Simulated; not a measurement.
# WS2 (Tungstenite): G0W0 levels on several kinds of atomic data

How far do the atomic datasets move the G0W0 levels of WS2 (Tungstenite)?

Calculated with an electronic-structure code; G0W0 on PBE, plane waves, several kinds of atomic data.

Report form: the programs' logs are mostly left out.

## Step 1: Set-up

Symmetry: P6_3/mmc, No. 194, hexagonal system. The conventional cell has a = 3.153 Å, b = 3.153 Å, c = 12.323 Å, α = 90.00°, β = 90.00°, γ = 120.00°. Nearest to W lie 6 S at 2.40 Å. Nearest to S lie 3 W at 2.40 Å. Farther neighbours and most contacts between anions are not listed.

Structure file:

```cif
data_structure
_symmetry_space_group_name_H-M 'P 1'
_symmetry_Int_Tables_number 1
_cell_length_a 3.1532
_cell_length_b 3.1532
_cell_length_c 12.3230
_cell_angle_alpha 90.000
_cell_angle_beta 90.000
_cell_angle_gamma 120.000
_cell_volume 106.11
loop_
_atom_site_label
_atom_site_type_symbol
_atom_site_fract_x
_atom_site_fract_y
_atom_site_fract_z
_atom_site_occupancy
W1 W 0.33333 0.66667 0.25000 1
W2 W 0.66667 0.33333 0.75000 1
S3 S 0.33333 0.66667 0.62250 1
S4 S 0.66667 0.33333 0.12250 1
S5 S 0.33333 0.66667 0.87750 1
S6 S 0.66667 0.33333 0.37750 1
```

The cell and positions come from the Crystallography Open Database and are kept as given unless a step says otherwise. Spin-orbit coupling is left out unless a step names it.

## Step 2: PAW set soft_1 data

G0W0 replaces the xc potential by the self-energy, built once from these orbitals. Only a window of levels is corrected, while the sums run over the empty bands that the input names. This step takes PAW set soft_1 files.

This step: G0W0 on PBE, plane waves, PAW; PAW set soft_1.

File input.yaml:

```yaml
crystal:
  lattice:
    - [3.1532, 0.0, 0.0]
    - [-1.5766, 2.7307513032, 0.0]
    - [0.0, 0.0, 12.323]
  atoms:
    - { symbol: W, position: [0.3333333333, 0.6666666667, 0.25] }
    - { symbol: W, position: [0.6666666667, 0.3333333333, 0.75] }
    - { symbol: S, position: [0.3333333333, 0.6666666667, 0.6225] }
    - { symbol: S, position: [0.6666666667, 0.3333333333, 0.1225] }
    - { symbol: S, position: [0.3333333333, 0.6666666667, 0.8775] }
    - { symbol: S, position: [0.6666666667, 0.3333333333, 0.3775] }
kpoints:
  mp_grid: { grid: [6, 6, 2] }
hamiltonian:
  xc: pbe
  pseudopotentials: { kind: paw, paw: { folder: soft_1 } }
scf:
  occupations: { method: fixed }
gw:
  n_empty_bands: 442
  ecut_chi: 150.0
  qp_bands: [v6, c3]
  qp_kpoints: [[0, 0, 0]]
  screening: { model: contour_deformation }
```

Launch:

```
$ dft run input.yaml --threads 4 --pin off --max-ram 138240MiB --backend cuda --events-out ev --progress --plain --runs-dir out --devices 1 --max-vram 26GiB
```

Run time: 27 s. Hardware: 1 × NVIDIA H100 80GB HBM3 (shared by 3 runs) with 4 threads of AMD EPYC 7R13 (Zen 3), shared host; peak memory 1.4 GiB; 23 s of CPU time.

Numbers from this step:

```
bands summed                                 : 468
RPA ε∞ on this mesh (eigenvalues)            : 5.918, 13.93, 13.93
plane waves in the screening matrix          : 439
q-points in the mesh                         : 72
least direct G0W0 gap on the computed points : 2.849 eV
```

## Step 3: Hard PAW data

This step: G0W0 on PBE, plane waves, PAW.

Edit input.yaml of step 2 so:

```diff
@@ -16,3 +16,3 @@
   xc: pbe
-  pseudopotentials: { kind: paw, paw: { folder: soft_1 } }
+  pseudopotentials: { kind: paw, source: dft }
 scf:
```

It took 35 s on 1 × NVIDIA H100 80GB HBM3 (shared by 3 runs) with 4 threads; peak memory 1.9 GiB.

Numbers from this step:

```yaml
bands_summed: 482
rpa_eps_infinity_on_this_mesh_eigenvalues: 5.920, 13.94, 13.94
plane_waves_in_the_screening_matrix: 439
q_points_in_the_mesh: 72
least_direct_g0w0_gap_on_the_computed_points: 2.853 eV
```

## Step 4: Norm-conserving data

This step: G0W0 on PBE, plane waves, norm-conserving pseudopotentials.

Edit input.yaml of step 3 so:

```diff
@@ -16,3 +16,3 @@
   xc: pbe
-  pseudopotentials: { kind: paw, source: dft }
+  pseudopotentials: { kind: nc }
 scf:
```

It took 28 s on 1 × NVIDIA H100 80GB HBM3 (shared by 3 runs) with 4 threads; peak memory 2.2 GiB.

Numbers from this step:

```yaml
bands_summed: 468
rpa_eps_infinity_on_this_mesh_eigenvalues: 5.908, 13.92, 13.92
plane_waves_in_the_screening_matrix: 439
least_direct_g0w0_gap_on_the_computed_points: 2.852 eV
```

## Step 5: All-electron data

This step: G0W0 on PBE, plane waves, all-electron datasets made for the crystal.

Edit input.yaml of step 4 so:

```diff
@@ -16,3 +16,3 @@
   xc: pbe
-  pseudopotentials: { kind: nc }
+  pseudopotentials: { kind: all_electron }
 scf:
```

The job ended after 3.1 min (1 × NVIDIA H100 80GB HBM3 (shared by 3 runs) with 4 threads; peak memory 10 GiB; 5.3 min of CPU time).

Numbers from this step:

| Item | Value |
| --- | --- |
| bands summed | 548 |
| RPA ε∞ on this mesh (eigenvalues) | 5.915, 13.93, 13.93 |
| plane waves in the screening matrix | 439 |
| least direct G0W0 gap on the computed points | 2.852 eV |

## Step 6: The levels at Γ

PBE levels at Γ, in eV from the top filled level at Γ, which need not be the valence top:

| band | PAW set soft_1 | hard PAW | norm-conserving | all-electron |
| --- | --- | --- | --- | --- |
| v6 | -2.244 | -2.242 | -2.241 | -2.237 |
| v5 | -2.191 | -2.189 | -2.187 | -2.184 |
| v4 | -2.191 | -2.189 | -2.187 | -2.184 |
| v3 | -1.514 | -1.512 | -1.516 | -1.511 |
| v2 | -1.226 | -1.226 | -1.221 | -1.223 |
| v1 | 0.000 | 0.000 | 0.000 | 0.000 |
| c1 | 2.311 | 2.311 | 2.311 | 2.314 |
| c2 | 2.311 | 2.311 | 2.311 | 2.314 |
| c3 | 2.322 | 2.322 | 2.321 | 2.325 |

G0W0 levels at Γ, in eV from the top filled level at Γ, which need not be the valence top:

| band | PAW set soft_1 | hard PAW | norm-conserving | all-electron |
| --- | --- | --- | --- | --- |
| v6 | -2.365 | -2.359 | -2.356 | -2.360 |
| v5 | -2.304 | -2.298 | -2.295 | -2.299 |
| v4 | -2.304 | -2.298 | -2.295 | -2.299 |
| v3 | -1.795 | -1.774 | -1.777 | -1.791 |
| v2 | -1.285 | -1.290 | -1.285 | -1.282 |
| v1 | 0.000 | 0.000 | 0.000 | 0.000 |
| c1 | 2.849 | 2.853 | 2.852 | 2.852 |
| c2 | 2.849 | 2.853 | 2.852 | 2.852 |
| c3 | 2.854 | 2.858 | 2.857 | 2.856 |

Times are wall times on 1 × NVIDIA H100 80GB HBM3 (shared by 3 runs) with 4 threads of AMD EPYC 7R13 (Zen 3), shared host, good to a factor of about two.

| data | cutoff (eV) | plane waves | electrons | time | host memory (GiB) |
| --- | --- | --- | --- | --- | --- |
| PAW set soft_1 | 420 | 2057 | 52.0 | 27 s | 1.4 |
| hard PAW | 760 | 5029 | 80.0 | 35 s | 1.9 |
| norm-conserving | 1007 | 7701 | 52.0 | 28 s | 2.2 |
| all-electron | 3630 | 52729 | 212.0 | 3.1 min | 10 |

## Step 7: What came out

| Item | Value |
| --- | --- |
| PAW set soft_1 | direct gap at Γ 2.85 eV (start 2.31 eV) |
| hard PAW | direct gap at Γ 2.85 eV (start 2.31 eV) |
| norm-conserving | direct gap at Γ 2.85 eV (start 2.31 eV) |
| all-electron | direct gap at Γ 2.85 eV (start 2.31 eV) |
| settings | 6×6×2 mesh, 442 empty bands, screening to 150 eV |

**Reading.** Against the all-electron run, the direct G0W0 gap at Γ differs by −0.003 eV (PAW set soft_1), +0.001 eV (hard PAW) and +0.0002 eV (norm-conserving), and the starting gap by −0.003, −0.003 and −0.003 eV. The largest difference in any level is +0.02 eV, for v3 on hard PAW data. All runs share mesh, empty bands and screening cutoff, which are modest; harder data converge more slowly in bands, so part of the differences is basis error. The many-body steps are scalar-relativistic: spin-orbit coupling is not in them.

[Paths, hosts, dates, memory and timing lines, banners, echoed tables and standing remarks are left out of the program output.]

[Logs are printed without paths, hosts, clocks, repeated set-up lines and the standing remarks that a program may print on its own settings, such as how far it seeks lower states.]

[Runs of the session that timed out or met a known fault of the program may be left out.]

[Cells called generated may have been cut or substituted from an entry of the Crystallography Open Database or the Materials Project.]

[Hosts, paths, dates, database ids (printed as entryN), source tags and the programs' standing remarks are cut or masked in the printed files.]
